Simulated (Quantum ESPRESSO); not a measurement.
# ZrO2 (Cubic zirconia): modes at Γ and the response to a field

Which modes does ZrO2 (Cubic zirconia) have at the zone centre?

Main program and level: Quantum ESPRESSO 7.5; DFT LDA, scalar-relativistic, plane waves, PseudoDojo norm-conserving pseudopotentials.

The database entry behind the starting cell differs from later determinations by our own check (about 0.5 % short), so it need not match the best structure at ambient conditions.

### Step 1. The starting structure

The structure is cubic, space group Fm-3m (No. 225). The conventional cell has a = 5.070 Å, b = 5.070 Å, c = 5.070 Å, α = 90.00°, β = 90.00°, γ = 90.00°. Zr has 8 O at 2.20 Å nearest. Nearest to O lie 4 Zr at 2.20 Å. Farther neighbours and most contacts between anions are not listed.

### Step 2. A probe with smearing

Before anything dear is run, a loose run with smearing shows whether this is a metal and how far the cell is from rest.

probe.in reads:

```
&CONTROL
  calculation = 'scf'
  prefix      = 'x'
  outdir      = './tmp'
  pseudo_dir  = './pseudo'
  tprnfor     = .true.
  tstress     = .true.
  verbosity   = 'high'
/
&SYSTEM
  ibrav       = 0
  nat         = 3
  ntyp        = 2
  ecutwfc     = 92.0
  occupations = 'smearing'
  smearing    = 'gaussian'
  degauss     = 0.01
/
&ELECTRONS
  conv_thr         = 1.0d-07
  mixing_beta      = 0.7
  electron_maxstep = 100
/
ATOMIC_SPECIES
 Zr     91.2240  Zr.upf
 O      15.9990  O.upf
CELL_PARAMETERS angstrom
    -2.535000000    0.000000000    2.535000000
     0.000000000    2.535000000    2.535000000
    -2.535000000    2.535000000    0.000000000
ATOMIC_POSITIONS crystal
 Zr     0.000000000   0.000000000   0.000000000
 O      0.750000000   0.750000000   0.750000000
 O      0.250000000   0.250000000   0.250000000
K_POINTS automatic
 6 6 6 0 0 0
```

The run is started by

```
$ OMP_NUM_THREADS=1 mpirun -n 4 pw.x -nk 4 -in probe.in > probe.out
```

Log:

```text
[banners, grids, parts of the stress and lines that vanish by symmetry left out]
Program PWSCF v.7.5
     Message from routine setup:
     using ibrav=0 with symmetry is DISCOURAGED, use correct ibrav instead
[...]
kinetic-energy cutoff     =      92.0000  Ry
     charge density cutoff     =     368.0000  Ry
     scf convergence threshold =      1.0E-07
[...]
Exchange-correlation= SLA  PW   NOGX NOGC
                           (   1   4   0   0   0   0   0)
[...]
48 Sym. Ops., with inversion, found
[...]
(     0          1          0      )
                  (     0          0          1      )
[...]
(  0.0000000  1.0000000  0.0000000 )
                  ( -0.0000000 -0.0000000  1.0000000 )
[...]
(     1          0         -1      )
                  (     0          0         -1      )
[...]
(     0          1         -1      )
                  (     0          1          0      )
[...]
( -1.0000000  0.0000000  0.0000000 )
                  (  0.0000000  1.0000000 -0.0000000 )
[...]
number of k points=    16  Gaussian smearing, width (Ry)=  0.0100
[...]
End of self-consistent calculation
[...]
the Fermi energy is    13.5526 ev
!    total energy              =    -167.85908187 Ry
[...]
convergence has been achieved in  11 iterations
[...]
atom    1 type  1   force =    -0.00000000   -0.00000000   -0.00000000
     atom    2 type  2   force =    -0.00000000   -0.00000000   -0.00000000
     atom    3 type  2   force =     0.00000000    0.00000000    0.00000000
[...]
Total force =     0.000000     Total SCF correction =     0.000000
[...]
total   stress  (Ry/bohr**3)                   (kbar)     P=      -69.59
[...]
XML data file, charge density, pseudopotentials, collected wavefunctions

   JOB DONE.
```

It took 10 s on 4 MPI ranks of Arm Neoverse N1, shared host; 40 s of CPU time.

This step gave:

```
volume per atom   : 10.86 Å³
pressure          : -6.959 GPa
gap on the k-mesh : 3.286 eV
```

A gap of 3.3 eV opens on this mesh, so the crystal is taken as an insulator; the start stands at -7.0 GPa.

### Step 3. Relaxing the cell and atoms

The relaxation runs at a cutoff a fifth above that of the response, since stress converges more slowly with the basis than frequencies do. Forces and stress are brought to rest with tight thresholds.

relax.in reads:

```
&CONTROL
  calculation   = 'vc-relax'
  prefix        = 'x'
  outdir        = './tmp'
  pseudo_dir    = './pseudo'
  tprnfor       = .true.
  tstress       = .true.
  forc_conv_thr = 2.0d-05
  etot_conv_thr = 1.0d-07
  nstep         = 40
/
&SYSTEM
  ibrav       = 0
  nat         = 3
  ntyp        = 2
  ecutwfc     = 110
  occupations = 'fixed'
  nbnd        = 14
/
&ELECTRONS
  conv_thr         = 1.0d-11
  mixing_beta      = 0.7
  electron_maxstep = 100
/
&IONS
/
&CELL
  press_conv_thr = 0.2
/
ATOMIC_SPECIES
 Zr     91.2240  Zr.upf
 O      15.9990  O.upf
CELL_PARAMETERS angstrom
    -2.535000000    0.000000000    2.535000000
     0.000000000    2.535000000    2.535000000
    -2.535000000    2.535000000    0.000000000
ATOMIC_POSITIONS crystal
 Zr     0.000000000   0.000000000   0.000000000
 O      0.750000000   0.750000000   0.750000000
 O      0.250000000   0.250000000   0.250000000
K_POINTS automatic
 8 8 8 0 0 0
```

The run is started by

```
$ OMP_NUM_THREADS=1 mpirun -n 4 pw.x -nk 4 -in relax.in > relax.out
```

Log:

```text
[banners, grids, parts of the stress and lines that vanish by symmetry left out]
[banner, memory and clock lines left out]
Program PWSCF v.7.5

[...]
kinetic-energy cutoff     =     110.0000  Ry
     charge density cutoff     =     440.0000  Ry
     scf convergence threshold =      1.0E-11
[...]
energy convergence thresh.=      1.0E-07
     force convergence thresh. =      2.0E-05
     press convergence thresh. =      2.0E-01
     Exchange-correlation= SLA  PW   NOGX NOGC
                           (   1   4   0   0   0   0   0)
[...]
48 Sym. Ops., with inversion, found
[...]
number of k points=    29
[...]
End of self-consistent calculation
[...]
highest occupied, lowest unoccupied level (ev):    12.0501   15.3362
!    total energy              =    -167.85910626 Ry
[...]
convergence has been achieved in  11 iterations
[...]
atom    1 type  1   force =    -0.00000000    0.00000000   -0.00000000
     atom    2 type  2   force =     0.00000000    0.00000000   -0.00000000
     atom    3 type  2   force =    -0.00000000    0.00000000   -0.00000000
     Total force =     0.000000     Total SCF correction =     0.000000
[...]
total   stress  (Ry/bohr**3)                   (kbar)     P=      -69.56
[...]
number of bfgs steps    =   0
[...]
CELL_PARAMETERS (angstrom)
[...]
ATOMIC_POSITIONS (crystal)
Zr              -0.0000000000       -0.0000000000        0.0000000000
O                0.7500000000        0.7500000000        0.7500000000
O                0.2500000000        0.2500000000        0.2500000000
[...]
New effective cutoffs (rho, wfc):  448.80  112.61
[...]
End of self-consistent calculation
[...]
highest occupied, lowest unoccupied level (ev):    12.6493   16.0292
!    total energy              =    -167.86038810 Ry
[...]
convergence has been achieved in  10 iterations
[...]
atom    1 type  1   force =    -0.00000000   -0.00000000    0.00000000
     atom    2 type  2   force =     0.00000000   -0.00000000   -0.00000000
     atom    3 type  2   force =     0.00000000    0.00000000    0.00000000
     Total force =     0.000000     Total SCF correction =     0.000000
[...]
total   stress  (Ry/bohr**3)                   (kbar)     P=       23.52
[...]
number of bfgs steps    =   1
[...]
CELL_PARAMETERS (angstrom)
[...]
ATOMIC_POSITIONS (crystal)
Zr               0.0000000000       -0.0000000000        0.0000000000
[...]
New effective cutoffs (rho, wfc):  446.14  111.95
[...]
End of self-consistent calculation
[...]
highest occupied, lowest unoccupied level (ev):    12.4982   15.8549
!    total energy              =    -167.86053193 Ry
[...]
convergence has been achieved in  10 iterations
[...]
atom    1 type  1   force =     0.00000000    0.00000000   -0.00000000
     atom    2 type  2   force =     0.00000000    0.00000000    0.00000000
     atom    3 type  2   force =     0.00000000    0.00000000    0.00000000
     Total force =     0.000000     Total SCF correction =     0.000000
[...]
total   stress  (Ry/bohr**3)                   (kbar)     P=       -1.02
[...]
number of bfgs steps    =   2
[...]
CELL_PARAMETERS (angstrom)
[...]
ATOMIC_POSITIONS (crystal)
[...]
New effective cutoffs (rho, wfc):  446.25  111.97
[...]
End of self-consistent calculation
[...]
highest occupied, lowest unoccupied level (ev):    12.5045   15.8621
!    total energy              =    -167.86053221 Ry
[...]
convergence has been achieved in   8 iterations
[...]
atom    1 type  1   force =     0.00000000   -0.00000000    0.00000000
     atom    2 type  2   force =    -0.00000000    0.00000000   -0.00000000
     atom    3 type  2   force =     0.00000000   -0.00000000    0.00000000
     Total force =     0.000000     Total SCF correction =     0.000000
[...]
total   stress  (Ry/bohr**3)                   (kbar)     P=       -0.01
[...]
number of bfgs steps    =   3
[...]
small trust_radius: resetting bfgs history
[...]
CELL_PARAMETERS (angstrom)
[...]
ATOMIC_POSITIONS (crystal)
[...]
New effective cutoffs (rho, wfc):  446.26  111.97
[...]
End of self-consistent calculation
[...]
highest occupied, lowest unoccupied level (ev):    12.5046   15.8622
!    total energy              =    -167.86053221 Ry
[...]
convergence has been achieved in   2 iterations
[...]
atom    1 type  1   force =     0.00000000    0.00000000    0.00000000
     atom    2 type  2   force =     0.00000000    0.00000000   -0.00000000
     atom    3 type  2   force =    -0.00000000   -0.00000000    0.00000000
     Total force =     0.000000     Total SCF correction =     0.000000
[...]
total   stress  (Ry/bohr**3)                   (kbar)     P=        0.01
[...]
bfgs converged in   5 scf cycles and   4 bfgs steps
[...]
End of BFGS Geometry Optimization
     Final enthalpy           =    -167.8605322055 Ry
     File ./tmp/x.bfgs deleted, as requested
[...]
CELL_PARAMETERS (angstrom)
[...]
ATOMIC_POSITIONS (crystal)
[...]
O                0.7500000000        0.7500000000        0.7500000000
O                0.2500000000        0.2500000000        0.2500000000
[...]
Final scf calculation at the relaxed structure.
[...]
kinetic-energy cutoff     =     110.0000  Ry
     charge density cutoff     =     440.0000  Ry
     scf convergence threshold =      1.0E-13
[...]
press convergence thresh. =      2.0E-01
     Exchange-correlation= SLA  PW   NOGX NOGC
                           (   1   4   0   0   0   0   0)
[...]
48 Sym. Ops., with inversion, found
[...]
number of k points=    29
[...]
End of self-consistent calculation
[...]
highest occupied, lowest unoccupied level (ev):    12.5046   15.8622
!    total energy              =    -167.86052993 Ry
[...]
convergence has been achieved in  19 iterations
[...]
atom    1 type  1   force =     0.00000000    0.00000000   -0.00000000
     atom    2 type  2   force =    -0.00000000   -0.00000000   -0.00000000
     atom    3 type  2   force =     0.00000000    0.00000000    0.00000000
     Total force =     0.000000     Total SCF correction =     0.000000
[...]
total   stress  (Ry/bohr**3)                   (kbar)     P=        0.00
[...]
XML data file, charge density, pseudopotentials, collected wavefunctions
```

Elapsed: 1.8 min, on 4 MPI ranks; 7.2 min of CPU time.

The steps of the relaxation:

| step | energy less that of the first step (eV) | largest force (eV/Å) | pressure (GPa) | volume (Å³) |
| --- | --- | --- | --- | --- |
| 1 | 0.0000 | 0.0000 | -6.96 | 32.58 |
| 2 | -0.0174 | 0.0000 | 2.35 | 31.44 |
| 3 | -0.0194 | 0.0000 | -0.10 | 31.72 |
| 4 | -0.0194 | 0.0000 | 0.00 | 31.71 |
| 5 | -0.0194 | 0.0000 | 0.00 | 31.71 |
| 6 | -0.0194 | 0.0000 | 0.00 | 31.71 |

| conventional cell, symmetrised | before | after | change |
| --- | --- | --- | --- |
| a (Å) | 5.070 | 5.024 | -0.9 % |
| b (Å) | 5.070 | 5.024 | -0.9 % |
| c (Å) | 5.070 | 5.024 | -0.9 % |
| volume (Å³/atom) | 10.86 | 10.57 | -2.7 % |

The relaxed structure:

```
Zr O
1.0
    -2.51215    0.00000    2.51215
     0.00000    2.51215    2.51215
    -2.51215    2.51215    0.00000
Zr O
1 2
Direct
  0.00000 0.00000 0.00000
  0.75000 0.75000 0.75000
  0.25000 0.25000 0.25000
```

The last row of the table of steps is pw.x's closing run on a basis chosen anew for the final cell, so its energy can jump.

Read from the output:

- volume per atom: 10.57 Å³
- pressure: 0 GPa
- gap on the k-mesh: 3.358 eV

The volume changes by -2.7 % from the cell with which this run began.

### Step 4. Self-consistent run for the response

Perturbation theory inherits every error of the wavefunctions, so the threshold is set near the limit of the arithmetic. With a gap, occupations are fixed, which also allows the response to an electric field.

scf.in reads:

```
&CONTROL
  calculation = 'scf'
  prefix      = 'x'
  outdir      = './tmp'
  pseudo_dir  = './pseudo'
  tprnfor     = .true.
  tstress     = .true.
/
&SYSTEM
  ibrav       = 0
  nat         = 3
  ntyp        = 2
  ecutwfc     = 92.0
  occupations = 'fixed'
  nbnd        = 14
/
&ELECTRONS
  conv_thr         = 1.0d-12
  mixing_beta      = 0.7
  electron_maxstep = 100
/
ATOMIC_SPECIES
 Zr     91.2240  Zr.upf
 O      15.9990  O.upf
CELL_PARAMETERS angstrom
    -2.512154745    0.000000000    2.512154745
     0.000000000    2.512154745    2.512154745
    -2.512154745    2.512154745    0.000000000
ATOMIC_POSITIONS crystal
 Zr     0.000000000   0.000000000   0.000000000
 O      0.750000000   0.750000000   0.750000000
 O      0.250000000   0.250000000   0.250000000
K_POINTS automatic
 8 8 8 0 0 0
```

The run is started by

```
$ OMP_NUM_THREADS=1 mpirun -n 4 pw.x -nk 4 -in scf.in > scf.out
```

Log:

```text
[banners, grids, parts of the stress and lines that vanish by symmetry left out]
[banner, memory and clock lines left out]
Program PWSCF v.7.5

[...]
kinetic-energy cutoff     =      92.0000  Ry
     charge density cutoff     =     368.0000  Ry
     scf convergence threshold =      1.0E-12
[...]
Exchange-correlation= SLA  PW   NOGX NOGC
                           (   1   4   0   0   0   0   0)
[...]
48 Sym. Ops., with inversion, found
[...]
number of k points=    29
[...]
End of self-consistent calculation
[...]
highest occupied, lowest unoccupied level (ev):    12.5046   15.8623
!    total energy              =    -167.86050704 Ry
[...]
convergence has been achieved in  14 iterations
[...]
atom    1 type  1   force =     0.00000000    0.00000000   -0.00000000
     atom    2 type  2   force =     0.00000000   -0.00000000   -0.00000000
     atom    3 type  2   force =     0.00000000    0.00000000    0.00000000
     Total force =     0.000000     Total SCF correction =     0.000000
[...]
total   stress  (Ry/bohr**3)                   (kbar)     P=        0.03
[...]
XML data file, charge density, pseudopotentials, collected wavefunctions
```

Wall time 23 s (4 MPI ranks).

This step gave:

| Item | Value |
| --- | --- |
| pressure | 0.003000 GPa |

The cell stands at 0.0030 GPa, close enough for phonons.

(Continued in part 2 of 2.)

[Host names and launcher messages were left out of these logs when they were recorded.]

[Logs are printed without paths, hosts, clocks, repeated set-up lines and the standing remarks that a program may print on its own settings, such as how far it seeks lower states.]

[Hosts, paths, dates, database ids (printed as entryN), source tags and the programs' standing remarks are cut or masked in the printed files.]
